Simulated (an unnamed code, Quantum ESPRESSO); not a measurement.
# AgBr (F-43m): zone-centre phonons

Which modes does AgBr (F-43m) have at the zone centre?

Main program and level: Quantum ESPRESSO 7.5; DFT LDA, scalar-relativistic, plane waves, GBRV ultrasoft pseudopotentials.

Report form: the programs' logs are mostly left out.

**1. Starting point**

Symmetry: F-43m, No. 216, cubic system. Conventional cell: a = 6.240 Å, b = 6.240 Å, c = 6.240 Å, α = 90.00°, β = 90.00°, γ = 90.00°. Ag has 4 Br at 2.70 Å nearest. Nearest to Br lie 4 Ag at 2.70 Å. Farther neighbours and most contacts between anions are not listed.

As a file:

```cif
data_structure
_symmetry_space_group_name_H-M 'F-43m'
_symmetry_Int_Tables_number 216
_cell_length_a 6.2398
_cell_length_b 6.2398
_cell_length_c 6.2398
_cell_angle_alpha 90.000
_cell_angle_beta 90.000
_cell_angle_gamma 90.000
_cell_volume 242.95
loop_
_atom_site_label
_atom_site_type_symbol
_atom_site_symmetry_multiplicity
_atom_site_Wyckoff_symbol
_atom_site_fract_x
_atom_site_fract_y
_atom_site_fract_z
_atom_site_occupancy
Ag1 Ag 4 a 0.00000 0.00000 0.00000 1
Br1 Br 4 c 0.75000 0.25000 0.75000 1
```

**2. A probe with smearing**

A cheap run with smearing and empty bands tells whether the crystal has a gap, which decides between fixed occupations and smearing later on.

Input file probe.in:

```
&CONTROL
  calculation = 'scf'
  prefix      = 'x'
  outdir      = './tmp'
  pseudo_dir  = './pseudo'
  tprnfor     = .true.
  tstress     = .true.
  verbosity   = 'high'
/
&SYSTEM
  ibrav       = 2
  celldm(1)   = 11.79149924
  nat         = 2
  ntyp        = 2
  ecutwfc     = 40.0
  ecutrho     = 240.0
  occupations = 'smearing'
  smearing    = 'gaussian'
  degauss     = 0.01
/
&ELECTRONS
  conv_thr         = 1.0d-07
  mixing_beta      = 0.7
  electron_maxstep = 100
/
ATOMIC_SPECIES
 Ag    107.8682  Ag.upf
 Br     79.9040  Br.upf
ATOMIC_POSITIONS crystal
 Ag     0.000000000   0.000000000   0.000000000
 Br     0.750000000   0.750000000   0.750000000
K_POINTS automatic
 6 6 6 0 0 0
```

Command:

```sh
$ OMP_NUM_THREADS=1 mpirun -n 4 pw.x -nk 4 -in probe.in > probe.out
```

This step gave:

- volume per atom: 30.37 Å³
- pressure: -3.942 GPa
- gap on the k-mesh: 0.7798 eV

A gap of 0.78 eV opens on this mesh, so the crystal is taken as an insulator; the start stands at -3.9 GPa.

**3. Relaxing the cell and atoms**

Frequencies change by per cents with a per cent of volume, so the structure is first brought to rest at this level of theory.

Input file relax.in:

```
&CONTROL
  calculation   = 'vc-relax'
  prefix        = 'x'
  outdir        = './tmp'
  pseudo_dir    = './pseudo'
  tprnfor       = .true.
  tstress       = .true.
  forc_conv_thr = 2.0d-05
  etot_conv_thr = 1.0d-07
  nstep         = 40
/
&SYSTEM
  ibrav       = 2
  celldm(1)   = 11.79149924
  nat         = 2
  ntyp        = 2
  ecutwfc     = 40.0
  ecutrho     = 240.0
  occupations = 'fixed'
  nbnd        = 15
/
&ELECTRONS
  conv_thr         = 1.0d-11
  mixing_beta      = 0.7
  electron_maxstep = 100
/
&IONS
/
&CELL
  press_conv_thr = 0.2
/
ATOMIC_SPECIES
 Ag    107.8682  Ag.upf
 Br     79.9040  Br.upf
ATOMIC_POSITIONS crystal
 Ag     0.000000000   0.000000000   0.000000000
 Br     0.750000000   0.750000000   0.750000000
K_POINTS automatic
 6 6 6 0 0 0
```

Command:

```sh
$ OMP_NUM_THREADS=1 mpirun -n 4 pw.x -nk 4 -in relax.in > relax.out
```

Relaxation path:

```csv
step,energy less that of the first step (eV),largest force (eV/Å),pressure (GPa),volume (Å³)
1,0.0000,0.0000,-3.99,60.74
2,-0.0285,0.0000,-3.46,59.51
3,-0.0622,0.0000,-2.49,57.70
4,-0.0883,0.0000,-0.61,55.05
5,-0.0896,0.0000,0.10,54.24
6,-0.0897,0.0000,0.00,54.35
7,-0.0897,0.0000,0.00,54.35
8,-0.0676,0.0000,-0.06,54.35
```

```csv
"conventional cell, symmetrised",before,after,change
a (Å),6.240,6.013,-3.6 %
b (Å),6.240,6.013,-3.6 %
c (Å),6.240,6.013,-3.6 %
volume (Å³/atom),30.37,27.18,-10.5 %
```

Final coordinates:

```
CELL_PARAMETERS angstrom
-3.00649 0.00000 3.00649
0.00000 3.00649 3.00649
-3.00649 3.00649 0.00000
ATOMIC_POSITIONS crystal
Ag 0.00000 0.00000 0.00000
Br 0.75000 0.75000 0.75000
```

The last row of the table of steps is pw.x's closing run on a basis chosen anew for the final cell, so its energy can jump.

Numbers from this step:

```
volume per atom   : 27.18 Å³
pressure          : -0.063 GPa
gap on the k-mesh : 0.6604 eV
```

The volume changes by -10.5 % from the cell with which this run began.

**4. Self-consistent run for the response**

The response is built on this ground state, so it is converged far tighter than an energy would need. With a gap, occupations are fixed, which also allows the response to an electric field.

Input file scf.in:

```
&CONTROL
  calculation = 'scf'
  prefix      = 'x'
  outdir      = './tmp'
  pseudo_dir  = './pseudo'
  tprnfor     = .true.
  tstress     = .true.
/
&SYSTEM
  ibrav       = 2
  celldm(1)   = 11.3628731
  nat         = 2
  ntyp        = 2
  ecutwfc     = 40.0
  ecutrho     = 240.0
  occupations = 'fixed'
  nbnd        = 15
/
&ELECTRONS
  conv_thr         = 1.0d-12
  mixing_beta      = 0.7
  electron_maxstep = 100
/
ATOMIC_SPECIES
 Ag    107.8682  Ag.upf
 Br     79.9040  Br.upf
ATOMIC_POSITIONS crystal
 Ag     0.000000000   0.000000000   0.000000000
 Br     0.750000000   0.750000000   0.750000000
K_POINTS automatic
 6 6 6 0 0 0
```

Command:

```sh
$ OMP_NUM_THREADS=1 mpirun -n 4 pw.x -nk 4 -in scf.in > scf.out
```

The cell stands at -0.063 GPa, close enough for phonons.

**5. Linear response at Γ**

At q = 0 one unit cell holds all displacements; symmetry groups them into irreducible representations that are solved one by one. The response to a field gives ε∞ and the Born charges, which polar modes need.

Input file ph.in:

```
phonons
&INPUTPH
  prefix = 'x'
  outdir = './tmp'
  fildyn = 'g.dyn'
  tr2_ph = 1.0d-18
  epsil  = .true.
/
0.000000000000 0.000000000000 0.000000000000
```

Command:

```sh
$ OMP_NUM_THREADS=1 mpirun -n 4 ph.x -nk 4 -in ph.in > ph.out
```

Numbers from this step:

* miss of the charge sum rule: 0.04843 e
* largest acoustic frequency at the zone centre before the sum rule: -5.63 cm⁻¹
* highest optical zone-centre mode (no LO-TO term): 132.7 cm⁻¹
* lowest optical zone-centre mode: 132.7 cm⁻¹
* mean high-frequency dielectric constant: 7.507
* largest Born charge in size (third of the trace): 1.444 e

Born charge (rows field, columns displacement), before the sum rule (e), principal values of the symmetric part by kind of site:

```csv
atom,atoms with these values,low,middle,high,mean
Ag1,1,1.40,1.40,1.40,1.40
Br2,1,-1.44,-1.44,-1.44,-1.44
```

In full for Br2:

```
-1.44  0.00  0.00
 0.00 -1.44  0.00
 0.00  0.00 -1.44
```

High-frequency dielectric tensor:

```
7.51 0.00 0.00
0.00 7.51 0.00
0.00 0.00 7.51
```

The acoustic modes at Γ come out as far as 5.6 cm⁻¹ from zero, where they should vanish, a small numerical error; the Born charges miss their sum rule by 0.048 e, which is fair.

**6. Zone-centre analysis**

A rigid shift of the crystal must cost nothing, but grids and finite bases break this; the acoustic sum rule is imposed before the matrix is diagonalised again. With Born charges the intensities follow, and the static dielectric tensor.

Input file dynmat.in:

```
&INPUT
  fildyn = 'g.dyn'
  asr    = 'simple'
  fileig = 'dynmat.eig'
  lperm  = .true.
/
```

Command:

```sh
$ dynmat.x -in dynmat.in > dynmat.out
```

This step gave:

| Property | Result |
| --- | --- |
| highest optical zone-centre mode (no LO-TO term) | 132.8 cm⁻¹ |
| lowest optical zone-centre mode | 132.8 cm⁻¹ |
| mean static dielectric constant | 9.761 |

Unit eigenvectors of the mass-weighted matrix after the sum rule; no LO-TO term. Modes at Γ, with each element's share of the kinetic energy:

```csv
mode,frequency (cm⁻¹),symmetry,Ag %,Br %
1,0.0,acoustic,57,43
2,0.0,acoustic,57,43
3,0.0,acoustic,57,43
4,132.8,T2,43,57
5,132.8,T2,43,57
6,132.8,T2,43,57
```

Displacements in mode 5 (132.8 cm⁻¹), the largest set to 1:
```
Ag1  0.00  0.00 -0.74
Br2  0.00  0.00  1.00
```

Degenerate modes summed, no LO-TO term. Infrared lines, with heights relative to the strongest:

```csv
position (cm⁻¹),lines merged,label,"IR intensity, relative"
133,3,T2,100
```

Static dielectric tensor (ions relaxed, fixed cell):

```
9.76 0.00 0.00
0.00 9.76 0.00
0.00 0.00 9.76
```

The rule moves no optical mode by more than 0.2 cm⁻¹.

**7. Sum rules set otherwise (asr no)**

Without the rule the raw error of the acoustic modes shows.

Input file dynmat.in:

```
&INPUT
  fildyn = 'g.dyn'
  asr    = 'no'
  fileig = 'dynmat.eig'
  lperm  = .true.
/
```

Command:

```sh
$ dynmat.x -in dynmat.in > dynmat.out
```

This step gave:

- highest optical zone-centre mode (no LO-TO term): 132.7 cm⁻¹
- lowest optical zone-centre mode: 132.7 cm⁻¹
- mean static dielectric constant: 9.776

Zone-centre frequencies as printed; negative means imaginary. Modes:

```csv
mode,frequency (cm⁻¹)
1,-5.63
2,-5.63
3,-5.63
4,132.7
5,132.7
6,132.7
```

Against the first rule no mode moves by more than 5.7 cm⁻¹.

**8. Sum rules set otherwise: a sum rule for molecules or wires on a crystal**

This rule also removes rotations, which suits molecules and not a crystal; it is tried to see the harm.

Input file dynmat.in:

```
&INPUT
  fildyn = 'g.dyn'
  asr    = 'zero-dim'
  fileig = 'dynmat.eig'
  lperm  = .true.
/
```

Command:

```sh
$ dynmat.x -in dynmat.in > dynmat.out
```

The program raised no error, yet the settings are not those of a careful run.

The fault: a sum rule for molecules or wires on a crystal; 2 optical modes are projected out to zero frequency, as if they were rotations, and the static dielectric tensor is spoilt.

For a crystal the rule has to be 'simple' or 'crystal'.

Zone-centre frequencies as printed; negative means imaginary. Modes:

```csv
mode,frequency (cm⁻¹)
1,0
2,0
3,0
4,0
5,0
6,132.7
```

**9. The LO-TO splitting (1 0 0)**

A longitudinal polar mode sets up a macroscopic field that stiffens it; the term hangs on the direction from which q goes to zero.

Input file dynmat.in:

```
&INPUT
  fildyn = 'g.dyn'
  asr    = 'simple'
  fileig = 'dynmat.eig'
  q(1)   = 1.0
  q(2)   = 0.0
  q(3)   = 0.0
/
```

Command:

```sh
$ dynmat.x -in dynmat.in > dynmat.out
```

Read from the output:

- highest mode moved by the LO-TO term: 151.4 cm⁻¹

Zone-centre frequencies as printed; negative means imaginary. Modes:

```csv
mode,frequency (cm⁻¹)
1,0
2,0
3,0
4,132.8
5,132.8
6,151.4
```

The field moves one mode, from 133 to 151 cm⁻¹; the others stay.

**10. Cross-check with the unnamed code**

The same cell goes through another code, with its own cutoff. It uses its own PAW datasets, so the potentials differ. Its k mesh is centred on Γ.

This step: DFT LDA, scalar-relativistic, plane waves, PAW (unnamed code).

Input file input.yaml:

```yaml
crystal:
  lattice:
    - [-3.0064867479, 0.0, 3.0064867479]
    - [0.0, 3.0064867479, 3.0064867479]
    - [-3.0064867479, 3.0064867479, 0.0]
  atoms:
    - { symbol: Ag, position: [0.0, 0.0, 0.0] }
    - { symbol: Br, position: [0.75, 0.75, 0.75] }
kpoints:
  mp_grid: { grid: [6, 6, 6] }
hamiltonian:
  xc: lda
scf:
  occupations: { method: fixed }
output:
  eigenvalues: true
phonons:
  method: dfpt
  dielectric: true
  rigid_motions: translations
```

Command:

```sh
$ dft run input.yaml --threads 4 --pin off --max-ram 8192MiB --backend cpu --events-out ev --progress --plain --runs-dir out
```

Wall time 20 s (4 threads); peak memory 0.49 GiB.

Numbers from this step:

```
gap on the k-mesh                                : 0.6673 eV
sum-rule residual before enforcement             : 3.16e-5 eV/Å²
miss of the charge sum rule                      : 3.07e-4 e
estimated error of the dielectric tensor         : 0.01433
estimated error of the Born charges              : 0.01958 e
highest optical zone-centre mode (no LO-TO term) : 130.4 cm⁻¹
lowest optical zone-centre mode                  : 130.4 cm⁻¹
mean high-frequency dielectric constant          : 5.542
largest Born charge in size (third of the trace) : 1.276 e
mean static dielectric constant                  : 7.429
highest mode moved by the LO-TO term             : 151.0 cm⁻¹
```

Transverse modes. Infrared lines, with heights relative to the strongest:

```csv
position (cm⁻¹),label,"IR intensity ((D/Å)²/amu), degenerate modes summed, relative"
130,T2,100
```

The log warns that the force constants on this k mesh are to be taken as unconverged.

**11. Side by side: QE GBRV and the unnamed code, PAW**

Worked out from the results:

```
root-mean-square difference : 2.38 cm⁻¹
largest difference          : 2.38 cm⁻¹
```

Frequencies side by side, by row:

```csv
q (reciprocal lattice),mode,QE GBRV (cm⁻¹),"unnamed code, PAW (cm⁻¹)"
0 0 0,1,0,0
0 0 0,2,0,0
0 0 0,3,0,0
0 0 0,4,132.8,130.4
0 0 0,5,132.8,130.4
0 0 0,6,132.8,130.4
```

The two runs side by side. Further quantities:

```csv
quantity,QE GBRV,"unnamed code, PAW"
mean ε∞,7.507,5.542
"largest Born charge in size (e; the first before, the second after the charge sum rule)",1.444,1.276
summed IR intensity ((D/Å)²/amu),3.039,2.454
```

At the zone centre the largest difference (acoustic modes at Γ apart) is 2 % of the highest mode; ε∞ differs by 35 %.

**12. Summary of results**

```
space group after relaxation                                                            : F-43m
volume per atom                                                                         : 27.2 Å³
gap on the k-mesh                                                                       : 0.660 eV
highest optical zone-centre mode (no LO-TO term)                                        : 132.8 cm⁻¹
highest mode moved by the LO-TO term (probably not converged in the k mesh)             : 151.4 cm⁻¹
mean high-frequency dielectric constant (probably not converged in the k mesh)          : 7.51
largest Born charge in size (third of the trace) (probably not converged in the k mesh) : 1.44 e
mean static dielectric constant (probably not converged in the k mesh)                  : 9.76
imaginary optical modes at the zone centre (no q mesh in this session)                  : none
largest difference from the unnamed code, PAW                                                     : 2.38 cm⁻¹
```

At the LDA level the optical modes of AgBr (F-43m) at the zone centre (no LO-TO term) lie at 133 cm⁻¹. Along the directions run, the highest mode that the macroscopic field moves lies at 151 cm⁻¹. Lattice motion raises the mean dielectric constant from 7.507 to 9.761. ε∞, the Born charges and what follows from them are probably not converged in the k mesh. The Lyddane-Sachs-Teller relation holds: (ωLO/ωTO)² is 1.30 and ε₀/ε∞ is 1.30. QE GBRV and the unnamed code, PAW differ by 2.4 cm⁻¹ in the root mean square and by 2.4 cm⁻¹ at most, 1.8 % of the highest mode compared (acoustic modes at Γ left out); the two use different potentials, and the cell was not relaxed for the second set. The mean ε∞ is 7.507 against 5.542: the first is summed on the ground state's k mesh, while the unnamed code refines the mesh of its field response, and the potentials differ. These are harmonic frequencies at zero temperature: anharmonic shifts and linewidths and thermal expansion are left out. The LDA runs differ in the fit of the correlation energy, Perdew-Zunger in some and Perdew-Wang in others. The unnamed code's log warns that force constants on this k mesh are to be taken as unconverged, an error that the frequencies of both programs share. The structure comes from a database and need not be the phase that is stable at ambient conditions.

[Host names and launcher messages were left out of these logs when they were recorded.]

[Logs are printed without paths, hosts, clocks, repeated set-up lines and the standing remarks that a program may print on its own settings, such as how far it seeks lower states.]

[Hosts, paths, dates, database ids (printed as entryN), source tags and the programs' standing remarks are cut or masked in the printed files.]
